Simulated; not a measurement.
# V_O (0) in a 80-atom cell of Al2O3 (R-3c), part 2 of 2

Wanted: the geometry of V_O at charge 0 in Al2O3 (R-3c), and the states that it brings. We take a cell of 80 host atoms with 1 O taken out.

Plane-wave PAW DFT, PBEsol; relaxation and single points of a defect supercell.

So far: The structure; Relaxing the atoms, PBEsol.

### 3. Single point on the relaxed structure

Level of this step: plane-wave PAW DFT, PBEsol; single point of a neutral defect supercell on the structure relaxed with PBEsol; PAW set soft_1.

Defect states can disperse in a cell of this size, so the energy is taken again at a 2×2×2 shifted mesh, on the relaxed structure. This run also reports how far each state near the gap is spread.

The sampling is now a 2×2×2 shifted mesh.

q0.point/input.yaml reads:

```yaml
crystal:
  checkpoint: "../q0.relax.run"
  host: checkpoint
basis:
  ecutwfc: 420
  xc_grid: 2
hamiltonian:
  xc: pbesol
  pseudopotentials: { kind: paw, paw: { folder: soft_1 }, xc_functional: pbe }
kpoints:
  mp_grid: { grid: [2, 2, 2], shift: [0.5, 0.5, 0.5] }
scf:
  occupations: { method: fermi_dirac, width: 0.01 }
  max_iter: 100
output:
  forces: true
  eigenvalues: true
  charged_corrections:
    epsilon: [3.29, 3.29, 3.26]
    static_epsilon: [9.66, 9.66, 11.75]
    defect_position: [0.625, 0.277916, 0.472084]
  eigenstates: { localisation: true }
  populations: true
  band_densities: [{ bands: [v1, v1] }, { bands: [c1, c1] }]
  write_density: true
  write_potential: true
  volumetric_format: npy
checkpoint:
  read: "../q0.relax.run"
  write: "../q0.point.run"
  compress: false
  write_wavefunctions: false
  write_every: 100000
```

Launch:

```bash
dft run input.yaml --threads 4 --pin off --max-ram 7536MiB --backend cpu --events-out ev --progress --plain --runs-dir out
```

Numbers of over 12 decimals in the logs are rounded to 6 here.

The log of the run:

```text
[...]
Warning: at least one further symmetry operation maps every atom of the structure, as the run holds it, onto an atom to within 2.68e-5 (fractional), and is not used: no operation is sought that the atoms, as the run holds them, miss by more than 2.00e-5, [...]
crystal.checkpoint: the structure is that of <dir>, a `relax` run, at its step 5: its result, under pbesol at a charge of 0 e; 79 atoms read, 0 with a starting moment; crystal.structure_sha256 for this input is
[...]
Crystal: 79 atoms, lattice volume = 684.717 Å³
Basis set: ecut = 420 eV, 13355 PW (Γ), exchange–correlation on 144×144×144 points (8 copies of the dense FFT grid, shifted against one another)
Bands: 268, of which v1, the nominal top of the filled ones, is band 189 counted from 1 (188 counted from 0)
Symmetry: 1 space group operations
[...]
k-points: 4 of 8 (time reversal used)
[...]
iter 1 solved again at ethr=4.35e-7 eV; its pass at ethr=3.10e-3 eV (dr2=1.64e-3 eV) is discarded
[...]
SCF iter   6: F=-43265.948909 eV  HF=-43265.948909 eV  |F-HF|=1.77e-9  |Δ(HF+E_count)|=   7.92e-8  Δρ=1.63e-6  dr2=1.52e-8  ethr=2.65e-11  ⟨swp⟩=12.0  Hψ=7567  notcnv=0
SCF 1 converged in 6 iterations: F = -43265.948909 eV  dr2 = 1.52e-8
[...]
SCF converged after 6 iterations
Free energy (F): -43265.948909 eV
[...]
Internal energy: -43265.948909 eV  (E = F + TS)
E sigma→0 (E₀):  -43265.948909 eV
Fermi energy:    11.858577 eV
[...]
--- Forces (eV/Å), atoms counted from 1 ---
  atom   1  Al     0.00293890     0.00093081     0.01178754
  atom   2  Al     0.04144058    -0.00187193     0.02449098
  [... 13 atoms left out ...]
  atom  16  O     -0.00639318    -0.03307599    -0.01153100
  [... 1 atom left out ...]
  atom  18  O     -0.01120997     0.00015747    -0.00723407
  [... 22 atoms left out ...]
  atom  41  Al    -0.01770029    -0.03905893    -0.02352329
  [... 3 atoms left out ...]
  atom  45  O      0.01040892     0.00152649    -0.00763248
  [... 6 atoms left out ...]
  atom  52  Al    -0.02084547     0.02929658     0.03526995
  atom  53  Al    -0.01382159     0.03572970    -0.03659087
  [... 2 atoms left out ...]
  atom  56  O     -0.00663931    -0.00831865     0.00773643
  atom  57  O      0.00502529     0.01045516     0.00735698
  [... 21 atoms left out ...]
  atom  79  O      0.03203511    -0.01203927     0.01168965
  max |Σ_I F_I| component: 2.89e-6 eV/Å
--- Band table (eV) ---
[...]
[... further k-points left out ...]
--- Löwdin populations: 79 sites ---
  site symbol       q [e]
     0     Al      1.7495
     1     Al      1.9901
  [... 13 atoms left out ...]
    15      O      6.7719
  [... 1 atom left out ...]
    17      O      6.7722
  [... 22 atoms left out ...]
    40     Al      1.9900
  [... 3 atoms left out ...]
    44      O      6.7745
  [... 6 atoms left out ...]
    51     Al      1.8657
    52     Al      1.8656
  [... 2 atoms left out ...]
    55      O      6.7745
    56      O      6.7722
  [... 21 atoms left out ...]
    78      O      6.7719
  spilling = 0.007991 (of n_electrons = 378.000000)
--- Band densities, each state counted as filled ---
  window                                       electrons  max residual (eV)  cut levels
  bands: [v1, v1]                               2.000000             3.0e-9           0
  bands: [c1, c1]                               2.000000             1.0e-4           0
```

It took 64 s on 4 threads of Arm Neoverse V1, shared host; peak memory 3.4 GiB.

The column dr2 measures how far the density is from self-consistency, as an energy; F and HF (Harris–Foulkes) agree once it is small.

Under PBEsol at a 2×2×2 shifted mesh the largest force component on this structure is 0.04 eV/Å.

From eigenstates.tsv, first k-point; energies on the run's zero. The participation number counts the atoms that a state is spread over, of 79; bands count from 0.

```
spin  band  energy (eV)  occupation  participation  largest share on  share
both   183        7.138        2.00           42.5               O27   0.04
both   184        7.140        2.00           40.2               O46   0.05
both   185        7.166        2.00           38.6               O25   0.06
both   186        7.308        2.00           44.7                O9   0.04
both   187        7.337        2.00           46.1               O25   0.04
both   188        9.752        2.00            9.5               Al2   0.20
both   189       13.860        0.00           73.4               Al2   0.03
both   190       14.533        0.00           13.0              Al41   0.17
both   191       14.662        0.00           11.9               Al2   0.13
both   192       14.980        0.00           22.5               Al2   0.11
both   193       15.555        0.00           60.9              Al52   0.05
```

Under PBEsol at the first k-point of a 2×2×2 shifted mesh, the highest filled state is spread over 9 of 79 atoms, and the lowest empty one, 4.11 eV above it, is spread over 73 of 79 atoms.

Valence electrons by atom (Löwdin), nearest atoms first, with the excess over far atoms of the same element, which can also hold differences between inequivalent host sites (the log counts sites from 0):

```
atom  distance from the centre (Å)  electrons  excess
Al41                          1.76      1.990   0.243
 Al2                          1.77      1.990   0.243
Al53                          1.98      1.866   0.119
Al52                          1.99      1.866   0.119
 O79                          2.50      6.772  -0.001
 O16                          2.51      6.772  -0.001
 O57                          2.61      6.772  -0.001
 O18                          2.62      6.772  -0.001
```

Smooth density of the highest filled band in the ac plane at fractional y = 0.278, through the centre, with atoms of Al and O within 0.45 Å of it.

Ten steps, logarithmic in the rise over the least value, from '_' (0.00 Å⁻³) to '@' (0.19 Å⁻³), each cell a mean:
```
______....__________....__________..::..__________________
________..________________________..::..__________________
__________________________________________________________
__________________________________________________________
__________________________________________________________
______________________________....________________________
________________________________....______________________
__________________________..::::::..______________________
________________________::--==++++++==::__________________
__________......__..::..--++**########**==..____..::..____
____________::::::::++==::**##%%%%@@%%%%**--..==::----::..
__..::----....::--::++##==++##@@@@@@@@@@%%**--==**------::
....--====--....::::::++==::**%%@@@@@@@@@@%%**::++++..::::
..__..::::::..__....__..::..==##%%@@@@@@@@@@%%++..--::__..
______________________________==**##%%@@@@@@%%++::....____
________________________________::++**##%%%%%%++::..______
______________________________::::..--++******++::..______
________________________________::::....--====--..__..____
__________________________________....____......__________
______________________________....________________________
__________________________________________________________
__________________________________________________________
__________________________________________________________
____....__________________________::::..__________________
```
Columns run along a (10.3 Å), rows up along c (10.3 Å). Atoms in or near the plane, at fractional coordinates: Al at (0.32, 0.32), O at (0.37, 0.03), O at (0.12, 0.47), Al at (0.32, 0.82), O at (0.38, 0.53), O at (0.12, 0.97), Al at (0.81, 0.33), O at (0.87, 0.03), Al at (0.82, 0.82), O at (0.87, 0.53), O at (0.62, 0.97).

Smooth density of the lowest empty band in the ac plane at fractional y = 0.278, through the centre, with atoms of Al and O within 0.45 Å of it.

Values in Å⁻³, 13 rows by 16 columns, each cell a mean:
```
0.001 0.007 0.016 0.001 0.001 0.001 0.001 0.001 0.001 0.005 0.011 0.001 0.001 0.001 0.002 0.001
0.001 0.001 0.001 0.001 0.002 0.002 0.001 0.001 0.001 0.001 0.001 0.001 0.001 0.001 0.001 0.001
0.000 0.000 0.001 0.002 0.003 0.002 0.001 0.001 0.001 0.001 0.001 0.001 0.002 0.002 0.002 0.001
0.001 0.001 0.001 0.002 0.002 0.003 0.003 0.002 0.002 0.001 0.001 0.002 0.002 0.002 0.002 0.001
0.001 0.002 0.003 0.003 0.001 0.002 0.008 0.012 0.010 0.009 0.007 0.003 0.001 0.002 0.002 0.002
0.001 0.002 0.003 0.005 0.002 0.009 0.009 0.035 0.032 0.015 0.023 0.017 0.002 0.004 0.004 0.004
0.002 0.014 0.016 0.003 0.004 0.012 0.017 0.022 0.051 0.018 0.014 0.041 0.018 0.014 0.007 0.005
0.003 0.003 0.008 0.002 0.003 0.003 0.001 0.003 0.022 0.019 0.010 0.048 0.051 0.011 0.002 0.001
0.001 0.001 0.001 0.001 0.002 0.002 0.001 0.001 0.002 0.004 0.007 0.027 0.041 0.013 0.005 0.002
0.000 0.000 0.001 0.002 0.003 0.002 0.001 0.001 0.001 0.000 0.002 0.007 0.017 0.013 0.004 0.002
0.001 0.001 0.001 0.002 0.002 0.002 0.001 0.001 0.002 0.001 0.001 0.002 0.003 0.004 0.002 0.001
0.001 0.001 0.002 0.002 0.001 0.001 0.001 0.001 0.001 0.001 0.002 0.002 0.001 0.001 0.001 0.001
0.000 0.005 0.003 0.001 0.000 0.003 0.002 0.001 0.001 0.005 0.002 0.001 0.000 0.004 0.002 0.001
```
Columns run along a (10.3 Å), rows up along c (10.3 Å). Atoms in or near the plane, at fractional coordinates: Al at (0.32, 0.32), O at (0.37, 0.03), O at (0.12, 0.47), Al at (0.32, 0.82), O at (0.38, 0.53), O at (0.12, 0.97), Al at (0.81, 0.33), O at (0.87, 0.03), Al at (0.82, 0.82), O at (0.87, 0.53), O at (0.62, 0.97).

Electrostatic potential energy in the ac plane at fractional y = 0.278, through the centre, with atoms of Al and O within 0.45 Å of it. With pseudopotentials it is smooth inside the atoms' cores, unlike the true potential.

Values in eV, 13 rows by 16 columns, each cell a mean:
```
  7 -11 -24  -2   2  -3  -4   7   7 -11 -24  -2   2  -2  -5   7
 11  11   6   5  -4   0   0  10  11  11   5   5  -4   0   0  10
  9  11  13  12   4  -1  -5   5   9  11  13  12   4  -1  -5   4
  7   3   7  12  13   9   4   7   7   2   7  12  13   9   4   7
 10   2  -4   5  12  13  12  12  10   2  -3   5  12  13  12  12
 10   2   3   4   7  -2   8  10  12  11   5   5   6  -3   8  10
  5 -21 -19   5   7 -12 -11   6   8  13  13   9   6 -13 -11   7
  9   4 -13  -2  -4  -2   4   9   9  12  13   6  -5  -2   5  10
 11  12  13  11  -1   3  -3   7  11  12  13  10  -2   4  -3   9
  7   7  11  13  10   1  -3   4   7   6  12  13   9   1  -2   7
  9   0   1   9  13  13  11  10   9   1   1   9  13  13  11  11
 11   6  -2   3  10  11  12  12  11   6  -2   3  10  11  12  12
  6 -14  -4   7   6 -17  -3   8   6 -14  -4   7   6 -16  -3   8
```
Columns run along a (10.3 Å; values clipped at the 3rd and 97th percentile), rows up along c (10.3 Å). Atoms in or near the plane, at fractional coordinates: Al at (0.32, 0.32), O at (0.37, 0.03), O at (0.12, 0.47), Al at (0.32, 0.82), O at (0.38, 0.53), O at (0.12, 0.97), Al at (0.81, 0.33), O at (0.87, 0.03), Al at (0.82, 0.82), O at (0.87, 0.53), O at (0.62, 0.97).

### 4. Outcome

* charge: 0
* total moment: none, the run has no spin polarisation
* energy gained in the first finished relaxation of this state as set up: 1.90 eV, from the randomly displaced start
* largest displacement from the ideal sites: 0.10 Å
* atoms nearest to the centre: Al 1.76, Al 1.77, Al 1.98, Al 1.99, O 2.50, O 2.51 Å
* highest filled state at the first k-point: spread over 9 of 79 atoms
* lowest empty state at the first k-point: 4.11 eV above it, spread over 73 of 79 atoms

At charge 0 the cell relaxes by 1.90 eV from its start (a figure that depends in part on that start) in its first finished relaxation; after the last one (PBEsol) atoms stand up to 0.10 Å from the ideal sites; at the first k-point the highest filled state is spread over 9 of 79 atoms and the lowest empty one lies 4.11 eV above it. place-levels (PBEsol) holds charge 0 at 0 μB, and puts (+1/0) at 2.81 eV and (0/−1) at 6.04 eV (with band filling) above the valence top, with a gap of 6.04 eV. The energy fell by 1.896 eV from the randomly displaced start; against the sites as typed, Al2 ends farthest off, by 0.10 Å, once the mean shift is taken out. Keep in mind: PBEsol makes the gap too small and tends to spread out bound carriers.

[Logs are printed without paths, hosts, clocks, repeated set-up lines and the standing remarks that a program may print on its own settings, such as how far it seeks lower states.]

[Hosts, paths, dates, database ids (printed as entryN), source tags and the programs' standing remarks are cut or masked in the printed files.]

[A defect's name tells the site on which it was built; relaxed atoms can leave that site.]

[For some hosts the program warned that the k-mesh of the response run may be too coarse for force constants and the static dielectric constant; such warnings are not shown here.]
